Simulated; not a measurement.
# Charge state +3 of V_N-Pt_Ga in GaN (F-43m)

One charge state (+3) of a complex in GaN (F-43m), run in a cell of 54 host atoms with 1 site emptied and Pt put on another atom's site.

Main program and level: unnamed code; plane-wave PAW DFT, r2SCAN; relaxation and single points of a defect supercell at fixed charge in a uniform background.

### Step 1. Starting point

The cell holds 53 atoms: 26 Ga, 26 N and 1 Pt. Cell: a = 9.542 Å, b = 9.542 Å, c = 9.542 Å, α = 60.0°, β = 60.0°, γ = 60.0°. It derives from GaN (space group F-43m). Nearest the centre at fractional (0.375, 0.375, 0.542): Pt28 at 0.97 Å, N24 at 2.45 Å, Ga44 at 2.45 Å, Ga32 at 2.45 Å, Ga27 at 2.45 Å, N12 at 2.45 Å, N29 at 2.45 Å, Ga46 at 3.33 Å. The cell carries charge +3.

As a file:

```xyz
53
Lattice="0.0000 6.7473 6.7473 6.7473 0.0000 6.7473 6.7473 6.7473 0.0000" Properties=species:S:1:pos:R:3 pbc="T T T"
Ga    0.0000    0.0000    0.0000
N     1.1245    1.1245    1.1245
Ga    2.2491    2.2491    0.0000
N     3.3736    3.3736    1.1245
Ga    4.4982    4.4982    0.0000
N     5.6227    5.6227    1.1245
Ga    2.2491    0.0000    2.2491
N     3.3736    1.1245    3.3736
Ga    4.4982    2.2491    2.2491
N     5.6227    3.3736    3.3736
Ga    6.7473    4.4982    2.2491
N     7.8718    5.6227    3.3736
Ga    4.4982    0.0000    4.4982
N     5.6227    1.1245    5.6227
Ga    6.7473    2.2491    4.4982
N     7.8718    3.3736    5.6227
Ga    8.9964    4.4982    4.4982
N    10.1209    5.6227    5.6227
Ga    0.0000    2.2491    2.2491
N     1.1245    3.3736    3.3736
Ga    2.2491    4.4982    2.2491
N     3.3736    5.6227    3.3736
Ga    4.4982    6.7473    2.2491
N     5.6227    7.8718    3.3736
Ga    2.2491    2.2491    4.4982
N     3.3736    3.3736    5.6227
Ga    4.4982    4.4982    4.4982
Pt    6.7473    6.7473    4.4982
N     7.8718    7.8718    5.6227
Ga    4.4982    2.2491    6.7473
N     5.6227    3.3736    7.8718
Ga    6.7473    4.4982    6.7473
N     7.8718    5.6227    7.8718
Ga    8.9964    6.7473    6.7473
N    10.1209    7.8718    7.8718
Ga    0.0000    4.4982    4.4982
N     1.1245    5.6227    5.6227
Ga    2.2491    6.7473    4.4982
N     3.3736    7.8718    5.6227
Ga    4.4982    8.9964    4.4982
N     5.6227   10.1209    5.6227
Ga    2.2491    4.4982    6.7473
N     3.3736    5.6227    7.8718
Ga    4.4982    6.7473    6.7473
N     5.6227    7.8718    7.8718
Ga    6.7473    8.9964    6.7473
N     7.8718   10.1209    7.8718
Ga    4.4982    4.4982    8.9964
N     5.6227    5.6227   10.1209
Ga    6.7473    6.7473    8.9964
N     7.8718    7.8718   10.1209
Ga    8.9964    8.9964    8.9964
N    10.1209   10.1209   10.1209
```

The host's dielectric constants go in as inputs: 6.00 for the electrons alone, 10.56 with the ions, computed on the host (DFPT, PBEsol, on the r2SCAN cell), and a cell off the functional's own equilibrium shifts the ionic part.

The cell's shortest repeat is 9.5 Å.

The total moment is held at 1 μB.

### Step 2. Relaxing the atoms, r2SCAN

Each atom starts 0.05 Å or so off its site in a random direction: a symmetric start keeps its symmetry, and would miss off-centre moves and Jahn–Teller distortions. Forces are taken on a 2×2×2 shifted mesh. The cell holds 3 electrons fewer than the neutral one, with a uniform background that keeps it neutral on the whole. The electron count is odd, so at least one spin is unpaired; this run locks the moment at 1 μB.

qp3_M1.relax/input.yaml reads:

```yaml
crystal:
  lattice:
    - [0.0, 6.74729083, 6.74729083]
    - [6.74729083, 0.0, 6.74729083]
    - [6.74729083, 6.74729083, 0.0]
  atoms:
    - { symbol: Ga, position: [0.0, 0.0, 0.0] }
    - { symbol: "N", position: [0.08333333, 0.08333333, 0.08333333] }
    - { symbol: Ga, position: [0.0, 0.0, 0.33333333] }
    - { symbol: "N", position: [0.08333333, 0.08333333, 0.41666667] }
    - { symbol: Ga, position: [0.0, 0.0, 0.66666667] }
    - { symbol: "N", position: [0.08333333, 0.08333333, 0.75] }
    - { symbol: Ga, position: [0.0, 0.33333333, 0.0] }
    - { symbol: "N", position: [0.08333333, 0.41666667, 0.08333333] }
    - { symbol: Ga, position: [0.0, 0.33333333, 0.33333333] }
    - { symbol: "N", position: [0.08333333, 0.41666667, 0.41666667] }
    - { symbol: Ga, position: [0.0, 0.33333333, 0.66666667] }
    - { symbol: "N", position: [0.08333333, 0.41666667, 0.75] }
    - { symbol: Ga, position: [0.0, 0.66666667, 0.0] }
    - { symbol: "N", position: [0.08333333, 0.75, 0.08333333] }
    - { symbol: Ga, position: [0.0, 0.66666667, 0.33333333] }
    - { symbol: "N", position: [0.08333333, 0.75, 0.41666667] }
    - { symbol: Ga, position: [0.0, 0.66666667, 0.66666667] }
    - { symbol: "N", position: [0.08333333, 0.75, 0.75] }
    - { symbol: Ga, position: [0.33333333, 0.0, 0.0] }
    - { symbol: "N", position: [0.41666667, 0.08333333, 0.08333333] }
    - { symbol: Ga, position: [0.33333333, 0.0, 0.33333333] }
    - { symbol: "N", position: [0.41666667, 0.08333333, 0.41666667] }
    - { symbol: Ga, position: [0.33333333, 0.0, 0.66666667] }
    - { symbol: "N", position: [0.41666667, 0.08333333, 0.75] }
    - { symbol: Ga, position: [0.33333333, 0.33333333, 0.0] }
    - { symbol: "N", position: [0.41666667, 0.41666667, 0.08333333] }
    - { symbol: Ga, position: [0.33333333, 0.33333333, 0.33333333] }
    - { symbol: Pt, position: [0.33333333, 0.33333333, 0.66666667] }
    - { symbol: "N", position: [0.41666667, 0.41666667, 0.75] }
    - { symbol: Ga, position: [0.33333333, 0.66666667, 0.0] }
    - { symbol: "N", position: [0.41666667, 0.75, 0.08333333] }
    - { symbol: Ga, position: [0.33333333, 0.66666667, 0.33333333] }
    - { symbol: "N", position: [0.41666667, 0.75, 0.41666667] }
    - { symbol: Ga, position: [0.33333333, 0.66666667, 0.66666667] }
    - { symbol: "N", position: [0.41666667, 0.75, 0.75] }
    - { symbol: Ga, position: [0.66666667, 0.0, 0.0] }
    - { symbol: "N", position: [0.75, 0.08333333, 0.08333333] }
    - { symbol: Ga, position: [0.66666667, 0.0, 0.33333333] }
    - { symbol: "N", position: [0.75, 0.08333333, 0.41666667] }
    - { symbol: Ga, position: [0.66666667, 0.0, 0.66666667] }
    - { symbol: "N", position: [0.75, 0.08333333, 0.75] }
    - { symbol: Ga, position: [0.66666667, 0.33333333, 0.0] }
    - { symbol: "N", position: [0.75, 0.41666667, 0.08333333] }
    - { symbol: Ga, position: [0.66666667, 0.33333333, 0.33333333] }
    - { symbol: "N", position: [0.75, 0.41666667, 0.41666667] }
    - { symbol: Ga, position: [0.66666667, 0.33333333, 0.66666667] }
    - { symbol: "N", position: [0.75, 0.41666667, 0.75] }
    - { symbol: Ga, position: [0.66666667, 0.66666667, 0.0] }
    - { symbol: "N", position: [0.75, 0.75, 0.08333333] }
    - { symbol: Ga, position: [0.66666667, 0.66666667, 0.33333333] }
    - { symbol: "N", position: [0.75, 0.75, 0.41666667] }
    - { symbol: Ga, position: [0.66666667, 0.66666667, 0.66666667] }
    - { symbol: "N", position: [0.75, 0.75, 0.75] }
  host:
    repeats: [3, 3, 3]
    atoms:
      - { symbol: Ga, position: [0.0, 0.0, 0.0] }
      - { symbol: "N", position: [0.25, 0.25, 0.25] }
total_charge: 3
basis:
  ecutwfc: 500
  xc_grid: 2
hamiltonian:
  xc: r2scan
  pseudopotentials: { kind: paw, paw: { folder: soft_1 } }
kpoints:
  mp_grid: { grid: [2, 2, 2], shift: [0.5, 0.5, 0.5] }
magnetization:
  spin_polarized: true
  initial_magnetization: 1
  spin_locking: { lock_magnetization: hard }
scf:
  occupations: { method: fixed }
  max_iter: 80
output:
  forces: true
  charged_corrections:
    epsilon: 6.0
    static_epsilon: 10.56
    defect_position: [0.375, 0.375, 0.541667]
relax:
  f_tol: 0.02
  max_steps: 80
  random_displacement: { amplitude: 0.05, seed: 9724 }
checkpoint:
  write: "../qp3_M1.relax.run"
  compress: false
  write_wavefunctions: true
  write_every: 100000
```

On the command line:

```bash
$ dft run input.yaml --threads 4 --pin off --max-ram 15073MiB --backend cpu --events-out ev --progress --plain --runs-dir out
```

Numbers of over 12 decimals in the logs are rounded to 6 here.

The log of the run:

```text
[... repeated set-up lines and file paths are left out, and long positions are rounded to six places ...]
Warning: This run holds its total moment fixed (magnetization.spin_locking.lock_magnetization: hard) and mixes its density by anderson or broyden (scf.mixing.algorithm, typed or taken by auto). [...]
Engine: dft, aarch64-unknown-linux-gnu
Pseudopotentials: kind: paw
Pseudopotential: Ga, paw, valence charge 13, recommended cutoff 500 eV (meta_gga), soft_1/Ga.paw
Pseudopotential: N, paw, valence charge 5, recommended cutoff 500 eV (meta_gga), soft_1/N.paw
Pseudopotential: Pt, paw, valence charge 18, recommended cutoff 500 eV (meta_gga), soft_1/Pt.paw
Functional definition: r2SCAN
  parameter k0 = 0.174
  parameter k1 = 0.065
  parameter a1 = 4.9479
  exchange = r2scan_x(k0 = k0, k1 = k1, a1 = a1)
  correlation = r2scan_c
Crystal: 53 atoms, lattice volume = 614.353 Å³
Basis set: ecut = 500 eV, 15593 PW (Γ), exchange–correlation on 144×144×144 points (8 copies of the dense FFT grid, shifted against one another)
Bands: 295, of which v1, the nominal top of the filled ones, is band 242 counted from 1 (241 counted from 0)
Symmetry: 1 space group operations
k-points: 4 of 8 (time reversal used)
Non-local potential: Ga, projectors of the file, l = 0: 2, l = 1: 2, l = 2: 3, l = 3: 1
Non-local potential: N, projectors of the file, l = 0: 2, l = 1: 2, l = 2: 1
Non-local potential: Pt, projectors of the file, l = 0: 3, l = 1: 2, l = 2: 2, l = 3: 1
PAW form: soft (Blöchl's): semilocal exchange-correlation on the pseudo side does not see the compensation charge
PAW frozen core: Ga, regenerated for the run's functional (the file was generated under x = pbe(κ = 0.804, μ = 0.219515), c = pbe(β = 0.066725))
PAW frozen core: N, regenerated for the run's functional (the file was generated under x = pbe(κ = 0.804, μ = 0.219515), c = pbe(β = 0.066725))
PAW frozen core: Pt, regenerated for the run's functional (the file was generated under x = pbe(κ = 0.804, μ = 0.219515), c = pbe(β = 0.066725))
PAW one-centre angular grid: Ga, 590 points (default); XC on 160 Gauss nodes
PAW one-centre angular grid: N, 302 points (default); XC on 160 Gauss nodes
PAW one-centre angular grid: Pt, 590 points (default); XC on 160 Gauss nodes
Initial density: superposition of atomic densities (chi_scale 0.1, normalization cell, long waves kept (reshape's long-wave potential 0.25 eV rms))
Starting moments: Σ|m| = 1 μB on 53 of 53 sites
Initial wavefunctions: pseudopotential atomic-orbital guess
Functional: x = r2scan, c = r2scan; τ floored in thin density (d = 2e-4 eV/Å³)
SCF iter   1: F=—  HF=-121180.666511 eV  |F-HF|=—  |Δ(HF+E_count)|=         —  Δρ=8.10e-2 (↑7.48e-2 ↓8.10e-2)  dr2=2.04e2  dr2_τ=3.18e0  dr2_m=1.69e-1  M=1.000 μB ∫|m|=1.007 μB  β_m=1.20  ethr=3.10e-3  ⟨swp⟩=4.8  Hψ=6216  notcnv=0  defer=403
preconditioner: auto → Resta (q_TF=auto, 2.621 Å⁻¹)  ε∞=4.3  [insulator: Δε(μ)=0.089 eV  Ē_g=18.082 eV  n_scr=168 (ndim 8)  ℏωp=32.7 eV  f_vac=0.000  ε∞_Penn≈4.3]
spin=Collinear: Resta preconditioning applied to the charge; magnetization (m = ρ↑ − ρ↓) channel mixes plain (no charge-response kernel on spin).
SCF iter   2: F=—  HF=-121153.168236 eV  |F-HF|=—  |Δ(HF+E_count)|=    2.75e1  Δρ=4.32e-2 (↑4.28e-2 ↓4.32e-2)  dr2=3.03e1  dr2_τ=1.48e0  dr2_m=9.96e-2  M=1.000 μB ∫|m|=1.061 μB  β_m=1.20  ethr=3.10e-3  ⟨swp⟩=3.5  Hψ=4594  notcnv=0  defer=408  κ⁻¹=1.0e0(r=1)
SCF iter   3: F=—  HF=-121150.073448 eV  |F-HF|=—  |Δ(HF+E_count)|=    3.09e0  Δρ=2.85e-2 (↑2.84e-2 ↓2.85e-2)  dr2=1.26e1  dr2_τ=4.92e-2  dr2_m=3.16e-3  M=1.000 μB ∫|m|=1.079 μB  β_m=1.20  ethr=3.10e-3  ⟨swp⟩=2.0  Hψ=3564  notcnv=0  defer=405  κ⁻¹=4.1e-2(r=2)
SCF iter   4: F=—  HF=-121148.257059 eV  |F-HF|=—  |Δ(HF+E_count)|=    1.82e0  Δρ=1.21e-2 (↑1.21e-2 ↓1.19e-2)  dr2=2.24e0  dr2_τ=1.63e-2  dr2_m=2.61e-3  M=1.000 μB ∫|m|=1.108 μB  β_m=1.20  ethr=2.60e-3  ⟨swp⟩=3.0  Hψ=4533  notcnv=0  defer=407  κ⁻¹=6.5e-3(r=3)
SCF iter   5: F=—  HF=-121147.962871 eV  |F-HF|=—  |Δ(HF+E_count)|=   2.94e-1  Δρ=5.66e-3 (↑5.52e-3 ↓5.66e-3)  dr2=5.56e-1  dr2_τ=5.34e-3  dr2_m=6.56e-4  M=1.000 μB ∫|m|=1.088 μB  β_m=1.20  ethr=4.63e-4  ⟨swp⟩=2.0  Hψ=1993  notcnv=0  defer=411  κ⁻¹=1.1e-3(r=4)
SCF iter   6: F=—  HF=-121147.998167 eV  |F-HF|=—  |Δ(HF+E_count)|=   3.53e-2  Δρ=2.18e-3 (↑2.03e-3 ↓2.18e-3)  dr2=7.21e-2  dr2_τ=6.02e-4  dr2_m=8.67e-4  M=1.000 μB ∫|m|=1.088 μB  β_m=1.20  ethr=1.15e-4  ⟨swp⟩=2.1  Hψ=3823  notcnv=0  defer=411  κ⁻¹=1.2e-4(r=5)
SCF iter   7: F=—  HF=-121148.020629 eV  |F-HF|=—  |Δ(HF+E_count)|=   2.25e-2  Δρ=1.89e-3 (↑1.89e-3 ↓1.79e-3)  dr2=3.66e-2  dr2_τ=2.28e-4  dr2_m=1.26e-4  M=1.000 μB ∫|m|=1.091 μB  β_m=1.20  ethr=1.49e-5  ⟨swp⟩=2.9  Hψ=4058  notcnv=0  defer=412  κ⁻¹=5.1e-5(r=6)
SCF iter   8: F=—  HF=-121148.038631 eV  |F-HF|=—  |Δ(HF+E_count)|=   1.80e-2  Δρ=6.46e-4 (↑5.70e-4 ↓6.46e-4)  dr2=5.76e-3  dr2_τ=5.29e-5  dr2_m=7.46e-5  M=1.000 μB ∫|m|=1.088 μB  β_m=1.20  ethr=7.58e-6  ⟨swp⟩=2.1  Hψ=3919  notcnv=0  defer=412  κ⁻¹=1.4e-5(r=7)
SCF iter   9: F=—  HF=-121148.039380 eV  |F-HF|=—  |Δ(HF+E_count)|=   7.50e-4  Δρ=2.02e-4 (↑1.99e-4 ↓2.02e-4)  dr2=5.26e-4  dr2_τ=1.14e-5  dr2_m=4.41e-5  M=1.000 μB ∫|m|=1.088 μB  β_m=1.20  ethr=1.19e-6  ⟨swp⟩=2.1  Hψ=3597  notcnv=0  defer=412  κ⁻¹=3.7e-6(r=8)
[...]
relax step  10: F+E_penalty+E_count = -121150.08564848 eV  Δ(F+E_penalty+E_count) = -2.642e-4 eV  max|allowed force component| = 1.432e-2 eV/Å  Δτ_max = 0.0071 Å  (10 SCF iters, accepted)
NSCF: frozen V_eff on 4 k-points
the band table was solved once a step of the walk had ended and its energy, with any forces and stress, was formed, with the checks that follow a solve (9251 applications of the Hamiltonian). They found nothing against the state; [...]
iter 1 solved again at ethr=1.84e-12 eV; its pass at ethr=3.10e-3 eV (dr2=8.89e-9 eV) is discarded
SCF iter   1: F=—  HF=-121150.085648 eV  |F-HF|=—  |Δ(HF+E_count)|=         —  Δρ=8.47e-7 (↑8.47e-7 ↓7.84e-7)  dr2=8.89e-9  dr2_τ=1.40e-10  dr2_m=3.09e-10  M=1.000 μB ∫|m|=1.112 μB  β_m=1.20  ethr=1.84e-12  ⟨swp⟩=2.0  Hψ=8292  notcnv=0
SCF iter   2: F=-121150.085648 eV  HF=-121150.085648 eV  |F-HF|=5.54e-9  |Δ(HF+E_count)|=   4.95e-9  Δρ=6.32e-7 (↑6.32e-7 ↓5.94e-7)  dr2=5.82e-9  dr2_τ=5.84e-11  dr2_m=5.58e-11  M=1.000 μB ∫|m|=1.112 μB  ethr=1.84e-12  ⟨swp⟩=2.0  Hψ=4324  notcnv=0
SCF 11 converged in 2 iterations: F = -121150.085648 eV  dr2 = 5.82e-9
NSCF: frozen V_eff on 4 k-points
the band table was solved once a step of the walk had ended and its energy, with any forces and stress, was formed, with the checks that follow a solve (7043 applications of the Hamiltonian). They found nothing against the state; [...]
SCF converged after 2 iterations
Stability not checked: this state was not tested for a lower state beside it, because the mixer in use, unlike msr1, does not test its closes by its own steps (another_mixer; see scf.mixing.algorithm and scf.lower_state_search)
Magnetization: 1.0000 μB (242.0000 up, 241.0000 down)
Absolute magnetization: 1.1176 μB (∫|ρ↑−ρ↓|, with the PAW one-centre terms)
Spin contamination: 0.0084 ħ² per cell (⟨S²⟩ above its minimum at these occupations)
Per-site moments (μB) at R_I (Å): [(5.3541264764558627e-5, 0.800598), (-0.000450883, 0.798765), (-7.203415917498399e-6, 0.798765), [... 50 left out ...]
Free energy (F): -121150.085648 eV
Harris-Foulkes:  -121150.085648 eV  (|F-HF|=5.54e-9)
Internal energy: -121150.085648 eV  (E = F + TS)
E sigma→0 (E₀):  -121150.085648 eV
Fermi energy:    10.247472 (↑ 10.247472, ↓ 9.462696) eV
--- Per-component energies (eV) ---
  E_band       = -738.106425
  E_kinetic    = 6808.058527
  E_local      = -39554.481056  (includes V_loc(G=0)·N_el)
  E_nonlocal   = -1179.548298
  E_hartree    = 24469.260137
  E_xc         = -3201.696672
  E_vxc        = -3896.551399  (∫ρ·V_xc dr)
  E_paw        = -65176.186447  (= ΣΔE_a)
  E_vpaw       = -12070.094779  (= ΣTr[D̂ρ^β])
  E_aug_tail   = 0.001306  (compensation charges beyond the density's cutoff)
  E_vtau       = 215.988778  (kinetic-family band-sum trace: ∫τ·v_τ [+ j·A + Jᵃ·Aᵃ] dr)
  E_ewald      = -43297.513145
  E_core_change = -17.980001  (= ΣΔE_core)
  E_smearing   = -0.000000  (= −TS)
  E_closure    = -0.000000  (closes the sum)
  E_deformation_potential = 54.382826  (in the stress; not in F)
  Σ components = -121150.085648   (vs F -121150.085648, Δ=0.00e0)
--- Forces (eV/Å), atoms counted from 1 ---
  atom   1  Ga    -0.00200316    -0.00311049     0.00690646
  atom   2  N      0.00047480     0.00121406    -0.00009530
  [... 7 atoms left out ...]
  atom  10  N     -0.00022817     0.00106040    -0.00203918
  atom  11  Ga    -0.00068870     0.00173792     0.00406163
  atom  12  N     -0.00872628     0.00135371    -0.00572465
  [... 9 atoms left out ...]
  atom  22  N      0.00507522    -0.00359620    -0.00035055
  [... 1 atom left out ...]
  atom  24  N     -0.00387260     0.00344109    -0.00830872
  [... 2 atoms left out ...]
  atom  27  Ga    -0.00362122    -0.00087755    -0.00300622
  atom  28  Pt     0.00969253    -0.01433812     0.01270532
  atom  29  N     -0.00153429     0.00367429     0.00273906
  [... 2 atoms left out ...]
  atom  32  Ga     0.00432353    -0.00171421    -0.00447668
  [... 11 atoms left out ...]
  atom  44  Ga    -0.00382645    -0.00062767     0.00412083
  [... 9 atoms left out ...]
  max |Σ_I F_I| component: 2.15e-3 eV/Å
--- Charged-cell corrections in eV (Makov–Payne, q = +3.000 e, ε = 10.560) ---
  F (periodic)     = -121150.085648  (uncorrected; the corrections below are reported, never added to it)
  E_corr1          = +2.084814  (monopole, q²α_M/2εL)
  F Makov-Payne    = -121148.000835  (F + E_corr1; no measured alignment; for a localised charge, not one spread in a band: unchecked)
  no potential alignment in this run, which stands beside a crystal: run the host's input off dft write-host-input, and read the two finished runs by dft place-levels (neither reads a slab, a wire or a sheet, whose cell leaves a vacuum)
--- Band table (eV; the first three rows and the last of 8) ---
  k-point 0 ↑: bands = ["-91.2134", "-45.0967", "-45.0716", "-44.1916", [... 287 left out ...] "18.8689", "18.9244", "19.0060", "19.1504"]
  k-point 1 ↑: bands = ["-91.2134", "-45.0967", "-45.0716", "-44.1916", [... 287 left out ...] "18.6551", "18.8416", "18.8760", "19.0003"]
  [... further k-points left out ...]
--- Relaxed structure (10 steps of the walk, 9 accepted, 0 SCFs on fresh bases) ---
  F+E_penalty+E_count = -121150.08564848 eV   max|allowed force component| = 1.432e-2 eV/Å
  atoms:
    - { symbol: Ga, position: [0.000122, -0.000559, -0.000426] }
    - { symbol: N, position: [0.084291, 0.083036, 0.082640] }
    [... 7 atoms left out ...]
    - { symbol: N, position: [0.082286, 0.418699, 0.418415] }
    - { symbol: Ga, position: [-0.000349, 0.330698, 0.667342] }
    - { symbol: N, position: [0.080542, 0.421435, 0.750620] }
    [... 9 atoms left out ...]
    - { symbol: N, position: [0.418968, 0.080759, 0.416758] }
    [... 1 atom left out ...]
    - { symbol: N, position: [0.422293, 0.065092, 0.752481] }
    [... 2 atoms left out ...]
    - { symbol: Ga, position: [0.320033, 0.318786, 0.324113] }
    - { symbol: Pt, position: [0.333198, 0.317272, 0.690930] }
    - { symbol: N, position: [0.415456, 0.427052, 0.751272] }
    [... 2 atoms left out ...]
    - { symbol: Ga, position: [0.319989, 0.703117, 0.325109] }
    [... 11 atoms left out ...]
    - { symbol: Ga, position: [0.706124, 0.318942, 0.323061] }
    [... 9 atoms left out ...]
```

The job ended after 25 min (4 threads of Arm Neoverse V2, shared host; peak memory 6.1 GiB).

Relaxation path:

```tsv
step	energy less that of the first step (eV)	largest force component (eV/Å)
1	0.0000	1.8076
2	-1.4559	1.0089
3	-1.8282	0.5536
4	-1.9895	0.4165
5	-1.9723	0.3752
6	-2.0392	0.1100
7	-2.0434	0.0646
8	-2.0447	0.0314
9	-2.0451	0.0203
10	-2.0453	0.0143
```

Relaxation step 5 was tried and not accepted.

The atoms that moved most (Å, from the sites as typed, ahead of the random displacement, the mean shift of all atoms taken out):

```tsv
atom	dx	dy	dz	length
Ga44	-0.167	0.191	0.166	0.303
Ga27	-0.161	-0.158	-0.191	0.295
Ga32	0.190	-0.151	0.153	0.287
Pt28	0.055	0.157	-0.112	0.201
N24	-0.107	0.049	-0.088	0.147
N29	0.078	-0.005	0.059	0.098
Ga23	-0.046	-0.029	-0.056	0.078
Ga34	0.056	-0.038	0.029	0.073
```

The largest force component ends at 0.0143 eV/Å, within the tolerance of 0.02 eV/Å. The energy fell by 2.05 eV, counted from the randomly displaced start.

Neighbours of the ideal centre at the end:

```tsv
atom	distance (Å)
Pt28	1.165
N12	2.470
N29	2.521
N24	2.573
Ga32	2.706
Ga27	2.712
Ga44	2.730
N10	3.315
N45	3.327
N16	3.327
N39	3.335
N22	3.339
Ga11	3.340
N33	3.342
Ga17	3.359
Ga46	3.361
```

[end of part 1 of 2]

[Logs are printed without paths, hosts, clocks, repeated set-up lines and the standing remarks that a program may print on its own settings, such as how far it seeks lower states.]

[Hosts, paths, dates, database ids (printed as entryN), source tags and the programs' standing remarks are cut or masked in the printed files.]

[A defect's name tells the site on which it was built; relaxed atoms can leave that site.]

[For some hosts the program warned that the k-mesh of the response run may be too coarse for force constants and the static dielectric constant; such warnings are not shown here.]
